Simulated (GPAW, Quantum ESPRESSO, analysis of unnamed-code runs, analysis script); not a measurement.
Computed results, one entry a study.

### H_Al in AlH3 (R-3c): levels and formation energies (Quantum ESPRESSO)

The cell holds 64 atoms: 15 Al and 49 H. Its edges and angles: a = 9.315 Å, b = 9.315 Å, c = 9.315 Å, α = 55.6°, β = 55.6°, γ = 55.6°. It derives from AlH3 (space group R-3c). Nearest the centre at fractional (0.500, 0.500, 0.500): H28 at 0.73 Å, H58 at 1.41 Å, H56 at 1.43 Å, H23 at 1.46 Å, H13 at 1.57 Å, H43 at 1.77 Å, H38 at 1.86 Å, H21 at 2.99 Å. The cell carries charge +1.

| Quantity | Value |
| --- | --- |
| method | Quantum ESPRESSO plane-wave DFT, PBEsol, GBRV 1.5 PBEsol potentials; relaxation of all atoms of a defect supercell at fixed charge in a uniform background (and 2 further levels or steps) |
| program | Quantum ESPRESSO 7.5 and analysis script |
| settings of one run | k points one point (1/4, 1/4, 1/4), cutoff 544.228 eV, 51 bands, potential files Al: al_pbesol_v1.uspp.F.UPF, H: h_pbesol_v1.4.uspp.F.UPF, valence Al: 3.0, H: 1.0 e, potential kinds Al: us, H: us, pp set GBRV 1.5 PBEsol, ecut scale 0.9, twin task dl-e4a0011b758f1fe2, cell from relaxed with Quantum ESPRESSO at this level in an earlier run |
| cost | 10 runs, 76 min in all on 4 MPI ranks of Arm Neoverse V2, shared host (the runs of this entry) |
| notes | The cell carries charge +1 in a uniform background. The program’s warnings: negative rho and the system is metallic, specify occupations. Of the steps between neighbouring charges, (+2/+1) (2.83 eV) lies outside the gap. Where such a step puts a carrier into a host band, it costs more at these k-points than at the band edge (no band-filling term is applied), and its value means little; where the carrier stays bound, the too small gap or a large relaxation puts the step outside. Runs at charge −2, −1 and 0 gave no result, so steps to that charge are missing. What this leaves open: periodic copies of the defect are only 8.7 Å apart; PBEsol makes the gap too small and tends to spread out bound carriers; force components of up to 0.15 eV/Å remain in a run at the final settings. |
| gap of the host | 2.31 eV |
| formation energy at charge plus 2, Fermi level at the valence top, the exchanged atoms from their elements | -1.31 eV |

With Quantum ESPRESSO, H_Al has no stable level inside the gap between charges +1 and +2 (the lowest state changes at (+2/+1) 2.83 eV), in a gap of 2.31 eV. The largest correction, -0.274 eV at charge +2, is 0.823 eV from the point charge and -1.097 eV from the shift.

[Hosts, paths, dates, database ids (printed as entryN), source tags and the programs' standing remarks are cut or masked in the printed files.]
